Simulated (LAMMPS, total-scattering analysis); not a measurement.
# Which pattern belongs to which temperature?

18SiO2-38B2O3-6Al2O3-38TiO2 (mol %) (Si 4.6, B 19.4, Al 3.2, Ti 9.9, O 62.9 atom %) was run from a melt by classical molecular dynamics (LAMMPS) with the Buckingham and Coulomb pair potential of Guillot and Sator (Geochim. Cosmochim. Acta 71, 1249 (2007)) with the boron terms of Wang et al. (J. Non-Cryst. Solids 498, 294 (2018)), 1000 atoms, and sampled at 300, 900 and 1800 K. The totals are in Faber–Ziman form. Below 4 Å⁻¹ the partials are summed on the cell's own reciprocal vectors (from 0.28 Å⁻¹) and folded with a Gaussian of σ = 0.07 Å⁻¹; above it they are transforms of g(r) out to 11.3 Å, tapered over the last 40 %. X-rays take neutral-atom form factors, neutrons coherent lengths (Si 4.15071, B 6.65, Al 3.449, Ti -3.37, O 5.8037 fm). Boron is taken as ¹¹B. G(r) = 4πrρ₀[g(r) − 1] carries the resolution of a Lorch-windowed transform up to 30 Å⁻¹. The patterns are simulated, not measured. Fixed charges and pair terms alone; boron coordination follows the fit for borosilicates.

neutron S(Q):

```tsv
Q (Å⁻¹)	A	B	C
1.00	0.10	0.07	0.06
1.25	0.26	0.34	0.25
1.50	0.53	0.64	0.49
1.75	0.90	1.06	0.86
2.00	1.44	1.35	1.42
2.25	1.20	1.15	1.18
2.50	0.96	1.12	0.96
2.75	1.22	1.05	1.36
3.00	0.81	0.78	1.03
3.25	0.52	0.55	0.52
3.50	0.43	0.54	0.44
3.75	0.52	0.59	0.49
4.00	0.63	0.65	0.61
4.25	0.72	0.74	0.71
4.50	0.86	0.86	0.84
4.75	1.08	1.06	1.06
5.00	1.35	1.32	1.35
5.25	1.54	1.50	1.59
5.50	1.54	1.49	1.60
5.75	1.35	1.31	1.36
6.00	1.13	1.12	1.11
6.25	0.99	1.00	0.97
6.50	0.90	0.92	0.90
6.75	0.85	0.87	0.86
7.00	0.81	0.83	0.82
7.25	0.79	0.81	0.78
7.50	0.81	0.83	0.79
7.75	0.85	0.86	0.83
8.00	0.91	0.91	0.89
```

Maxima of the neutron G(r), r in Å (Å⁻²): A: 1.42 (5.0), 2.43 (1.2), 2.77 (1.0), 3.81 (0.6), 4.93 (0.4), 7.14 (0.4); B: 1.41 (4.6), 2.47 (0.8), 3.79 (0.7), 4.99 (0.3); C: 1.42 (5.3), 2.42 (1.6), 2.76 (1.4), 3.83 (0.8), 4.98 (0.5), 7.28 (0.4).

**Question.** Match A to C with the temperatures and say which state each is in.

The highest of the first maxima of G(r) sinks as thermal motion grows: C 5.35, A 4.97, B 4.56. The oscillations beyond 6 Å have r.m.s. C 0.21, A 0.19, B 0.08 Å⁻².

| pattern | T (K) | state | density (g/cm³) | largest m.s.d. (Å²) | Q6 |
| --- | --- | --- | --- | --- | --- |
| C | 300 | rigid | 2.929 | 0.06 | 0.03 |
| A | 900 | rigid | 2.861 | 0.21 | 0.03 |
| B | 1800 | viscous | 2.680 | 2.63 | 0.03 |

Q6 is the global bond-order parameter: in a liquid or glass it falls as one over the root of the number of bonds (a few hundredths in 600 atoms, up to 0.15 in 64), and in a crystal it lies between about 0.1 and 0.65 by structure.

Measured cost of a run of the study that this comes from (LAMMPS, dynamics of 68110 steps in all, Ti99Al32Si46B194O629, 1000 atoms): 6.1 min on 1 thread of Arm Neoverse V1, shared host.

[Logs are printed without paths, hosts, clocks, repeated set-up lines and the standing remarks that a program may print on its own settings, such as how far it seeks lower states.]
